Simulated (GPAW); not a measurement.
# BeSe (F-43m): G0W0 with GPAW, start to end

How does a plane-wave GW calculation on BeSe (F-43m) run from the first input to the gap?

Calculated with GPAW 26.7.0; LDA and many-body steps on it, plane waves.

The database entry behind the starting cell differs from later determinations by our own check (about 1.3 % short), so it need not match the best structure at ambient conditions.

## (1) The starting structure

It takes space group F-43m (No. 216, cubic). Conventional cell: a = 5.070 Å, b = 5.070 Å, c = 5.070 Å, α = 90.00°, β = 90.00°, γ = 90.00°. Be has 4 Se at 2.20 Å nearest. Se has 4 Be at 2.20 Å nearest. Farther neighbours and most contacts between anions are not listed.

The cell and positions come from the Crystallography Open Database and are kept as given unless a step says otherwise.

## (2) Ground state

This step: GPAW 26.7.0; DFT, LDA, plane waves, PAW.

The ground-state density comes first.

File run.py:

```python
import json
import numpy as np
from gpaw.mpi import world
from ase import Atoms
from gpaw import GPAW, PW, FermiDirac

atoms = Atoms(['Be', 'Se'],
    cell=[[0.0000000000, 2.5350000000, 2.5350000000],
      [2.5350000000, 0.0000000000, 2.5350000000],
      [2.5350000000, 2.5350000000, 0.0000000000]],
    scaled_positions=[[0.0000000000, 0.0000000000, 0.0000000000],
      [0.2500000000, 0.2500000000, 0.2500000000]],
    pbc=(True, True, True))
calc = GPAW(mode=PW(600),
    xc='LDA',
    kpts={'size': (8, 8, 8), 'gamma': True},
    occupations=FermiDirac(0.001),
    nbands=-7,
    convergence={'density': 1e-6, 'bands': -3},
    maxiter=100,
    txt='gs.txt')
atoms.calc = calc
res = {'energy': atoms.get_potential_energy()}
kpts = calc.get_ibz_k_points()
res['kpts'] = kpts
res['eigenvalues'] = [calc.get_eigenvalues(kpt=k) for k in range(len(kpts))]
res['n_electrons'] = calc.get_number_of_electrons()
calc.write('gs.gpw')

if world.rank == 0:
    with open('result.json', 'w') as f:
        json.dump(res, f, default=lambda x: x.tolist())
```

The run is started by

```
> mpirun -n 4 gpaw python run.py
```

Numbers of over 12 decimals in the logs are rounded to 6 here.

What it wrote:

```text
__  _  _
 | _ |_)|_||  |
 |__||  | ||/\| - 26.7.0

Input parameters:
  mode=PW(ecut=600.0),
  convergence={'density': 1e-06, 'bands': -3},
  kpts=MonkhorstPack(size=(8, 8, 8), gamma=True),
  maxiter=100,
  nbands=-7,
  occupations=Occupations(name='fermi-dirac', width=0.001, fixmagmom=False),
  xc=XC(name='LDA')
  [... matrices ...]
Diagonalizing LCAO Hamiltonian
Converting LCAO to pw mode

           Se

       Be

Atoms  # Å, Bohr magnetons
|   | symbol |        x |        y |        z |    initial magnetic moments |
| 0 |     Be | 0.000000 | 0.000000 | 0.000000 | ( 0.0000,  0.0000,  0.0000) |
| 1 |     Se | 1.267500 | 1.267500 | 1.267500 | ( 0.0000,  0.0000,  0.0000) |

Unit cell  # Å
| periodic |        x |        y |        z |  lengths |    angles |
|      yes | 0.000000 | 2.535000 | 2.535000 | 3.585031 | 60.000000 |
|      yes | 2.535000 | 0.000000 | 2.535000 | 3.585031 | 60.000000 |
|      yes | 2.535000 | 2.535000 | 0.000000 | 3.585031 | 60.000000 |

Number of symmetries: 24
Symmetry operations  # r_c * U_cc + t_c -> r_c
|    | kind |            matrix            |
|  0 |  E   |  1, 0, 0,  0, 1, 0,  0, 0, 1 |
|  1 |  σ   |  1, 0, 0,  0, 0, 1,  0, 1, 0 |
|  2 |  σ   |  1, 0,-1,  0, 1,-1,  0, 0,-1 |
|  3 |  C3  |  1, 0,-1,  0, 0,-1,  0, 1,-1 |
|  4 |  C3  |  1,-1, 0,  0,-1, 1,  0,-1, 0 |
|  5 |  σ   |  1,-1, 0,  0,-1, 0,  0,-1, 1 |
|  6 |  σ   |  0, 1, 0,  1, 0, 0,  0, 0, 1 |
|  7 |  C3  |  0, 1, 0,  0, 0, 1,  1, 0, 0 |
|  8 |  C2  |  0, 1,-1,  1, 0,-1,  0, 0,-1 |
|  9 |  S4  |  0, 1,-1,  0, 0,-1,  1, 0,-1 |
| 10 |  C3  |  0, 0, 1,  1, 0, 0,  0, 1, 0 |
| 11 |  σ   |  0, 0, 1,  0, 1, 0,  1, 0, 0 |
| 12 |  S4  |  0, 0,-1,  1, 0,-1,  0, 1,-1 |
| 13 |  C3  |  0, 0,-1,  0, 1,-1,  1, 0,-1 |
| 14 |  S4  |  0,-1, 1,  1,-1, 0,  0,-1, 0 |
| 15 |  C2  |  0,-1, 1,  0,-1, 0,  1,-1, 0 |
| 16 |  C3  |  0,-1, 0,  1,-1, 0,  0,-1, 1 |
| 17 |  S4  |  0,-1, 0,  0,-1, 1,  1,-1, 0 |
| 18 |  S4  | -1, 1, 0, -1, 0, 1, -1, 0, 0 |
| 19 |  C3  | -1, 1, 0, -1, 0, 0, -1, 0, 1 |
| 20 |  C3  | -1, 0, 1, -1, 1, 0, -1, 0, 0 |
| 21 |  S4  | -1, 0, 1, -1, 0, 0, -1, 1, 0 |
| 22 |  σ   | -1, 0, 0, -1, 1, 0, -1, 0, 1 |
| 23 |  C2  | -1, 0, 0, -1, 0, 1, -1, 1, 0 |

BZ-sampling:
  Number of BZ points: 512
  Number of IBZ points: 29

  Monkhorst-Pack size: [8, 8, 8]
  Monkhorst-Pack shift: [0.0625, 0.0625, 0.0625]

K-points  # in reciprocal-cell coordinates
|     |                                coordinates |     weight |
|   0 | (  0.00000000,   0.00000000,   0.00000000) | 0.00195312 |
|   1 | (  0.12500000,   0.12500000,   0.00000000) | 0.01171875 |
|   2 | (  0.12500000,   0.12500000,   0.12500000) | 0.01562500 |
|   3 | (  0.25000000,   0.12500000,   0.12500000) | 0.02343750 |
|   4 | (  0.25000000,   0.25000000,   0.00000000) | 0.01171875 |
|   5 | (  0.25000000,   0.25000000,   0.12500000) | 0.04687500 |
|   6 | (  0.25000000,   0.25000000,   0.25000000) | 0.01562500 |
|   7 | (  0.37500000,   0.25000000,  -0.37500000) | 0.04687500 |
|   8 | (  0.37500000,   0.25000000,   0.12500000) | 0.04687500 |
|   9 | (  0.37500000,   0.25000000,   0.25000000) | 0.04687500 |
| ... |                                            |            |
|  28 | (  0.50000000,   0.50000000,   0.50000000) | 0.00781250 |

Plane wave coefficients: 1106
Cutoff: 600.0 eV

Spin-components: 1 (collinear spins)
Bands:           11
Projectors:      8
Spin-degeneracy: 2
Datatype:        complex128

  Storage: CPU
  Wave functions: 5_445_968 bytes (1_361_492 per core)
  Projectors: 9_406_672 bytes (2_351_668 per core)
  [... matrices ...]
Parallelization:
  kpt:    4
  domain: 1
  band:   1

Density:
  Valence electrons: 8.0
  Components: 1
  Grid points: [21 21 21]
  Charge: 0.0  # |e|

Potential:
  Grid points: [21 21 21]

species:
  Be:
    name:    Beryllium
    Z:       4.0
    valence: 2
    core:    2
    charge:  0.0  # [|e|]
    compensation charges:
      type: gauss
      rc: 0.25  # [Å]
      lmax: 2
    cutoffs:
      filter: 1.42  # [Å]
      core: 1.84  # [Å]
    projectors
    | kind |    occ | energy [eV] | rcut [Å] |
    |   2s |  2.000 |      -5.600 |    0.794 |
    |   2p |  0.000 |      -2.099 |    0.794 |
    |    s |        |      21.612 |    0.794 |

    Using partial waves for Be as LCAO basis

  Se:
    name:    Selenium
    Z:       34.0
    valence: 6
    core:    28
    charge:  0.0  # [|e|]
    compensation charges:
      type: gauss
      rc: 0.27  # [Å]
      lmax: 2
    cutoffs:
      filter: 1.77  # [Å]
      core: 2.67  # [Å]
    projectors
    | kind |    occ | energy [eV] | rcut [Å] |
    |   4s |  2.000 |     -17.472 |    0.847 |
    |   4p |  4.000 |      -6.656 |    1.005 |
    |    s |        |       9.739 |    0.847 |
    |    p |        |      20.555 |    1.005 |
    |    d |        |       0.000 |    0.847 |

    Using partial waves for Se as LCAO basis

Reference energy: -66410.362087  # eV

eigensolver:
  PPCG
  Converge bands: -3
  niter=2

density mixing:
  MSR1-Mixer
  Pratt-step length: 0.05
  Maximum mixing coefficient: 0.75
  Old densities: 10
  SVD Regularization: 0.005
  Good broyden scale: 1.0
  Trust region scale: 1.0
  Backstep threshold: 4.0
  History deletion threshold: 6.0
  Fourier metric: weight=20.0, sigma=0.015

occupation numbers:
  Fermi-Dirac:
    width: 0.0010  # eV

poisson solver:
  ecut: 4800.0  # eV

xc functional:
  name: None

Initialization done in: 0.595 s

convergence criteria:
- Maximum integral of absolute [dens]ity change: 1e-06 electrons / valence electron
- Maximum [total energy] change in last 3 cyles: 0.0005 eV / valence electron
- Maximum integral of absolute [eigenst]ate change: 4e-08 eV^2 / valence electron
maximum number of iterations: 100

SCF iterations
|iter     |     time |      energy | eigst |  dens |
|iter:   1|  |  -10.157316 | +1.07 |       |
|iter:   2|  |  -10.138078 | -0.68 | -0.94 |
|iter:   3|  |   -9.997719 | -1.67 | -0.97 |
|iter:   4|  |   -9.994136 | -2.88 | -1.59 |
|iter:   5|  |   -9.994079c| -4.35 | -2.25 |
|iter:   6|  |   -9.994081c| -5.59 | -3.66 |
|iter:   7|  |   -9.994081c| -6.74 | -4.06 |
|iter:   8|  |   -9.994081c| -7.36 | -4.67 |
|iter:   9|  |   -9.994081c| -7.84c| -5.45 |
|iter:  10|  |   -9.994081c| -8.31c| -5.96 |
|iter:  11|  |   -9.994081c| -8.68c| -6.47c|

Converged in 11 steps
SCF loop duration: 1.614 s (0.147 s/step)
Energy contributions relative to reference atoms: (reference = -66410.362087)
  [... matrices ...]
Energy contributions:
  Kinetic:          17.537244
  Coulomb:         -15.630774
  Zero:             -0.041277
  External:          0.000000
  Xc:              -11.859275
  Entropy:          -0.000000
  Spinorbit:         0.000000
  ----------------------------
  Free energy:      -9.994081
  Extrapolated:     -9.994081

dipole moment: (-9.492470, -9.492470, -9.492470)  # |e|*Ang

Fermi level: 6.766
Eigenvalues  # (at kpt = [0.000, 0.000, 0.000])
| band index |      eig [eV] | occ [0-2] |
|          0 |        -8.976 |     2.000 |
|          1 |         5.153 |     2.000 |
|          2 |         5.153 |     2.000 |
|          3 |         5.153 |     2.000 |
|          4 |         9.644 |     0.000 |
|          5 |        10.098 |     0.000 |
|          6 |        10.098 |     0.000 |
|          7 |        10.098 |     0.000 |
|          8 |        17.301 |     0.000 |
|          9 |        17.937 |     0.000 |
|         10 |        17.937 |     0.000 |

Gap: 2.383 eV
Transition (v -> c):
  (s=0, k=0, n=3, [0.00, 0.00, 0.00]) -> (s=0, k=24, n=4, [0.50, 0.50, 0.00])
Direct/indirect transitions are different
Direct gap: 4.491 eV
Transition at: (s=0, k=0, n=3, [0.00, 0.00, 0.00])
# Writing to gs.gpw (mode='')
  [... matrices ...]
```

Elapsed: 3.6 s, on 4 MPI ranks of Arm Neoverse V2, shared host; peak memory 0.68 GiB.

This step gave:

* total energy: -9.994 eV
* gap: 2.383 eV
* k of the valence top: 0, 0, 0
* k of the conduction bottom: 0.5, 0.5, 0
* least direct gap: 4.491 eV

The gap is indirect, with the least direct gap 2.11 eV higher.

## (3) Empty states on the mesh, 6×6×6 mesh, 83 bands

The sums over transitions need many empty states on a uniform mesh; this step solves for them.

File run.py:

```python
import json
import numpy as np
from gpaw.mpi import world
from gpaw import GPAW

calc = GPAW('gs.gpw').fixed_density(kpts={'size': (6, 6, 6), 'gamma': True},
    parallel={'domain': 1, 'band': 1},
    txt='nscf.txt')
calc.diagonalize_full_hamiltonian(nbands=83)
calc.write('full.gpw', mode='all')
res = {}
kpts = calc.get_ibz_k_points()
res['kpts'] = kpts
res['eigenvalues'] = [calc.get_eigenvalues(kpt=k) for k in range(len(kpts))]
res['n_electrons'] = calc.get_number_of_electrons()

if world.rank == 0:
    with open('result.json', 'w') as f:
        json.dump(res, f, default=lambda x: x.tolist())
```

The run is started by

```
> mpirun -n 4 gpaw python run.py
```

What it wrote:

```text
Diagonalizing LCAO Hamiltonian
Converting LCAO to pw mode
convergence criteria:
- Maximum integral of absolute [eigenst]ate change: 4e-08 eV^2 / valence electron
maximum number of iterations: 100

SCF iterations
|iter     |     time |      energy | eigst |  dens |
|iter:   1|  |             | +1.10 |       |
|iter:   2|  |             | -0.51 |       |
|iter:   3|  |             | -2.46 |       |
|iter:   4|  |             | -4.08 |       |
|iter:   5|  |             | -5.47 |       |
|iter:   6|  |             | -6.80 |       |
|iter:   7|  |             | -7.52c|       |
SCF steps: 7
  __  _  _
 | _ |_)|_||  |
 |__||  | ||/\| - 26.7.0

Input parameters:
  mode=PW(ecut=600.0),
  convergence={'density': 1e-06, 'bands': -3},
  gpts=array([21, 21, 21]),
  kpts=MonkhorstPack(size=(6, 6, 6), gamma=True),
  maxiter=100,
  nbands=11,
  occupations=Occupations(name='fermi-dirac', width=0.001, fixmagmom=False),
  parallel={'domain': 1, 'band': 1},
  xc=XC(name='LDA')
Matrix size: 1082x1082
# Writing to full.gpw (mode='all')
  [... matrices ...]

timing:  # [seconds]
  Total: 4.987  # ━━━━━━━━━━━━━━━━━━━━━━━━━━━━━━━━━━━━━━━━━━━━━━━━━━━━━━━━━━━
```

Wall time 7.4 s (4 MPI ranks); peak memory 1.1 GiB; 29 s of CPU time.

Numbers from this step:

| Item | Value |
| --- | --- |
| gap | 2.383 eV |
| k of the valence top | 0, 0, 0 |
| k of the conduction bottom | 0.5, 0.5, 0 |
| least direct gap | 4.491 eV |
| k points computed | 16 |
| lowest point of the top converged band, above the valence top | 92.2003 eV |

On this mesh the gap is 2.383 eV.

## (4) Screening and self-energy, 6×6×6 mesh, 73 bands, screening to 100 eV

G0W0 replaces the xc potential by the self-energy, built once from these orbitals. Only a window of levels is corrected, while the sums run over the empty bands that the input names.

This step: G0W0 on LDA, plane waves, PAW.

File run.py:

```python
import json
import numpy as np
from gpaw.mpi import world
from gpaw.response.g0w0 import G0W0

gw = G0W0('full.gpw',
    filename='gw',
    kpts=[0, 12],
    bands=(2, 6),
    ecut=100,
    nbands=73,
    integrate_gamma='WS',
    ppa=True)
gw.calculate()
res = {mode: {k: v for k, v in r.items() if k != 'sigma_eskwn'}
       for mode, r in gw.all_results.items()}

if world.rank == 0:
    with open('result.json', 'w') as f:
        json.dump(res, f, default=lambda x: x.tolist())
```

The run is started by

```
> mpirun -n 4 gpaw python run.py
```

What it wrote:

```text
Using integrator: PointIntegrator
FrequencyGridDescriptor(from 0.000+0.000j to 0.000+27.211j eV, 2 points)
Nonperiodic BCs:  [False False False]
Using integrator: PointIntegrator
FrequencyGridDescriptor(from 0.000+0.000j to 0.000+27.211j eV, 2 points)
Nonperiodic BCs:  [False False False]
  ___  _ _ _
 |   || | | |
 | | || | | |
 |__ ||_____|
 |___|

BZ k-points: Symmetries present (total): 24

  [... matrices ...]
216 k-points: 6 x 6 x 6 Monkhorst-Pack grid + [1/12,1/12,1/12]
16 k-points in the irreducible part of the Brillouin zone
       k-points in crystal coordinates                weights
   0:     0.00000000    0.00000000    0.00000000          1/216
   1:     0.16666667    0.16666667    0.00000000          6/216
   2:     0.16666667    0.16666667    0.16666667          8/216
   3:     0.33333333    0.16666667    0.16666667         12/216
   4:     0.33333333    0.33333333   -0.33333333         12/216
   5:     0.33333333    0.33333333    0.00000000          6/216
   6:     0.33333333    0.33333333    0.16666667         24/216
   7:     0.33333333    0.33333333    0.33333333          8/216
   8:     0.50000000    0.33333333   -0.33333333         24/216
   9:     0.50000000    0.33333333   -0.16666667         12/216
          ...
  15:     0.50000000    0.50000000    0.50000000          4/216

Distributing spins, k-points and bands (1 x 2 x 4) over 4 processes
Number of blocks: 1

Quasi particle states:
k-points (IBZ indices): [0, 12]
Band range: (2, 6)
  [... matrices ...]
Computational parameters:
Plane wave cut-off: 100 eV
Number of bands: 73
Coulomb cutoff: None
Broadening: 0.1 eV

fxc modes: GW
Kernel: RPA
Using Godby-Needs plasmon-pole approximation:
  Fitting energy: i*E0, E0 = 1.000 Hartree
Summing all q:

Calculating screened Coulomb potential
No Coulomb truncation
FrequencyGridDescriptor(from 0.000+0.000j to 0.000+27.211j eV, 2 points)
Removing empty qpoint cache files...

Calculating chi0 body with:
    Ground state adapter containing:
    Number of spins: 1
    Number of kpoints: 216
    Number of irreducible kpoints: 16
    Number of completely occupied states: 4
    Number of partially occupied states: 4
    Occupied states memory: 0.565247 M / cpu

    Linear response parametrization:
    q_c: [1.3877787807814457e-17, 1.3877787807814457e-17, 1.3877787807814457e-17]
    Number of frequency points: 2
    Planewave cutoff: 100.0
    Number of bands: 73
    Number of planewaves: 65
    Broadening (eta): 1e-06
    comm.size: 4
    kncomm.size: 4
    blockcomm.size: 1

    Memory estimate of potentially large arrays:
        chi0_wGG: 0.128937 M / cpu
Integrating chi0 body.

Symmetries of q_c:
    Direct symmetries (Uq -> q): 24
    Indirect symmetries (TUq -> q): 24
In total 48 allowed symmetries.

  [... matrices ...]
16 groups of equivalent kpoints. 92.592593% reduction.

Integral kind: response function
Integrating chi0 head and wings.

Symmetries of q_c:
    Direct symmetries (Uq -> q): 24
    Indirect symmetries (TUq -> q): 24
In total 48 allowed symmetries.

  [... matrices ...]
16 groups of equivalent kpoints. 92.592593% reduction.

Integral kind: response function wings

Calculating chi0 body with:
    Ground state adapter containing:
    Number of spins: 1
    Number of kpoints: 216
    Number of irreducible kpoints: 16
    Number of completely occupied states: 4
    Number of partially occupied states: 4
[... the further q-points ...]

Results:
f:      Occupation numbers
eps:     KS-eigenvalues [eV]
vxc:     KS vxc [eV]
exx:     Exact exchange [eV]
sigma:   Self-energies [eV]
dsigma:  Self-energy derivatives
Z:       Renormalization factors
qp:      QP-energies [eV]

k-point 0 (0): (0.000, 0.000, 0.000)                GW
band       f     eps     vxc     exx   sigma  dsigma       Z      qp
                                                                   GW
   2   1.000   5.153 -16.042 -18.077   1.488  -0.238   0.808   4.712
   3   1.000   5.153 -16.042 -18.077   1.488  -0.238   0.808   4.712
   4   0.000   9.644 -13.912  -8.624  -4.066  -0.224   0.817  10.642
   5   0.000  10.098 -11.500  -6.337  -4.133  -0.233   0.811  10.933

k-point 1 (12): (0.500, 0.500, 0.000)                GW
band       f     eps     vxc     exx   sigma  dsigma       Z      qp
                                                                   GW
   2   1.000   2.321 -14.018 -17.118   2.215  -0.261   0.793   1.618
   3   1.000   2.321 -14.018 -17.118   2.215  -0.261   0.793   1.618
   4   0.000   7.536 -10.130  -5.784  -3.665  -0.212   0.825   8.098
   5   0.000   9.291 -11.029  -6.467  -3.906  -0.223   0.818   9.827
```

Wall time 35 s (4 MPI ranks); peak memory 1.1 GiB; 2.3 min of CPU time.

Numbers from this step:

| Property | Result |
| --- | --- |
| G0W0 gap on the points computed | 3.386 eV |
| least direct G0W0 gap on the computed points | 5.931 eV |
| Z at the valence top | 0.8078 |
| Z at the conduction bottom | 0.8253 |
| starting gap on the mesh | 2.383 eV |
| k of the valence top | 0, 0, 0 |
| k of the conduction bottom | 0.5, 0.5, 0 |

The gap on the mesh goes from 2.38 eV to 3.39 eV, a correction of +1.00 eV.

Limits: finite bands, cutoff and mesh; no spin-orbit coupling. v1 is the top filled band, c1 the lowest empty one. The levels before and after the correction (eV, zero at the valence-band top of each column):

```tsv
	conduction bottom	valence top
Kohn-Sham	2.38	0.00
G0W0	3.39	0.00
```

```tsv
	level	energy (eV)
Kohn-Sham	Γ v2-v1	0.000
Kohn-Sham	Γ c1	4.491
Kohn-Sham	Γ c2	4.945
Kohn-Sham	(0.5 0.5 0) v2-v1	-2.833
Kohn-Sham	(0.5 0.5 0) c1	2.383
Kohn-Sham	(0.5 0.5 0) c2	4.138
G0W0	Γ v2-v1	0.000
G0W0	Γ c1	5.931
G0W0	Γ c2	6.221
G0W0	(0.5 0.5 0) v2-v1	-3.093
G0W0	(0.5 0.5 0) c1	3.386
G0W0	(0.5 0.5 0) c2	5.115
```

## (5) Where the time went

Times are wall times on 4 MPI ranks of Arm Neoverse V2, shared host, good to a factor of about two.

```tsv
step	time	share	memory (GiB)
ground state	3.6 s	8 %	0.68
empty states on the mesh	7.4 s	16 %	1.1
screening and self-energy	35 s	76 %	1.1
```

## (6) What came out

```
LDA gap              : 2.38 eV, indirect
G0W0 gap on the mesh : 3.39 eV
GW settings          : 6×6×6 mesh, 73 bands, screening to 100 eV, Godby-Needs plasmon pole
known limits         : not at the basis limit; no spin-orbit coupling
```

In words: G0W0 moves the gap on the mesh from 2.38 eV to 3.39 eV (+1.00 eV), with Z of 0.81 and 0.83 at the edges. Only 2 of the mesh's irreducible points were corrected, so a valley elsewhere could overtake. The dearest step here is «screening and self-energy». Bands and cutoff are finite, so the gap is not at the basis limit. The miss can reach some tenths of an eV and take either sign; the mesh is an error of its own. These stock PAW sets were not made for GW; the filled d or f shell of Se lies in the frozen core, which bears on start and correction. In the G0W0 run levels were corrected at 2 k points alone, so a gap called «on the mesh» is the least over those, and an edge elsewhere would be missed. The many-body steps are scalar-relativistic: spin-orbit coupling is not in them.

[Paths, hosts, dates, memory and timing lines, banners, echoed tables and standing remarks are left out of the program output.]

[Logs are printed without paths, hosts, clocks, repeated set-up lines and the standing remarks that a program may print on its own settings, such as how far it seeks lower states.]

[Runs of the session that timed out or met a known fault of the program may be left out.]

[Hosts, paths, dates, database ids (printed as entryN), source tags and the programs' standing remarks are cut or masked in the printed files.]
